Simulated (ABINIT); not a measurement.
A series of runs on Mg2Si (Fm-3m).

```xyz
3
Lattice="0.0000 3.1750 3.1750 3.1750 0.0000 3.1750 3.1750 3.1750 0.0000" Properties=species:S:1:pos:R:3 pbc="T T T"
Mg    1.5875    1.5875    1.5875
Mg    4.7625    4.7625    4.7625
Si    0.0000    0.0000    0.0000
```

The cell and positions come from the Crystallography Open Database and are kept as given unless a step says otherwise.

One G0W0 run on PBEsol (4×4×4 mesh, 232 bands, screening to 179.6 eV, Godby-Needs plasmon pole) corrected all points of the mesh. The rows give the lowest empty level at some of them and its correction, each set counted from its own valence top. Program: ABINIT 10.8.3.

```
               k point  PBEsol level (eV)  correction (eV)
 (0.500, 0.500, 0.000)             0.1201            0.550
 (0.250, 0.250, 0.000)              1.192            0.693
 (0.250, 0.000, 0.000)              1.617            0.640
(-0.250, 0.250, 0.000)              1.757            0.647
(-0.250, 0.500, 0.250)              2.615            0.453
```

Fit the values against the PBEsol level by a straight line and predict the withheld point, (0.500, 0.250, 0.000) (PBEsol level = 0.9424). How good is the prediction?

Least squares: the means are x = 1.46 and y = 0.596 eV; Σ(x − x̄)(y − ȳ) = -0.108 and Σ(x − x̄)² = 3.313, so the slope is -0.0326.

correction: 0.644 −0.0326 x eV, with an r.m.s. residual of 0.081 eV. It predicts 0.613 eV; the run gave 0.617 eV, a miss of +0.004 eV, 2 % of the range of the series. The miss is well under the scatter of the fit, which is partly luck.

A rigid shift has slope zero. Here the lowest empty band is squeezed by 3.3 %, and over these points the correction spans 0.24 eV. The scatter about the line shows that the correction follows the character of each state, not its energy alone.

Limits: not at the basis limit; mesh may overstate the screening; coarse k mesh.

Wall times in the study that this comes from, which may hold more runs than are used here (ABINIT, PBEsol, Mg2Si, 3 atoms, cutoff 38 Ha), all on 4 MPI ranks of Arm Neoverse V1, shared host:

| run | k-mesh | bands | screening cutoff | frequencies | wall time |
| --- | --- | --- | --- | --- | --- |
| SCF | 6×6×6 | – | – | – | 12 s |
| states at fixed density | 4×4×4 | 240 | – | – | 2.5 min |
| screening | 4×4×4 | 232 | 6.6 Ha | plasmon pole | 2.1 min |
| G0W0 self-energy | 4×4×4 | 232 | 6.6 Ha | plasmon pole | 7 min |

Each time is that of one step. Some steps read the files of earlier runs, which need not all be listed here.

[Paths, hosts, dates, memory and timing lines, banners, echoed tables and standing remarks are left out of the program output.]

[Logs are printed without paths, hosts, clocks, repeated set-up lines and the standing remarks that a program may print on its own settings, such as how far it seeks lower states.]

[Runs of the session that timed out or met a known fault of the program may be left out.]

[Hosts, paths, dates, database ids (printed as entryN), source tags and the programs' standing remarks are cut or masked in the printed files.]

[G0W0 gaps are taken among the corrected bands and points alone; a level outside them can change the order at an edge.]

[Where the unnamed code stands beside ABINIT at settings called matched, ABINIT's density can come from a denser mesh and the files from another edition; pairs whose starting gaps differed by over 0.03 eV were left out, so agreement reads better than it is.]
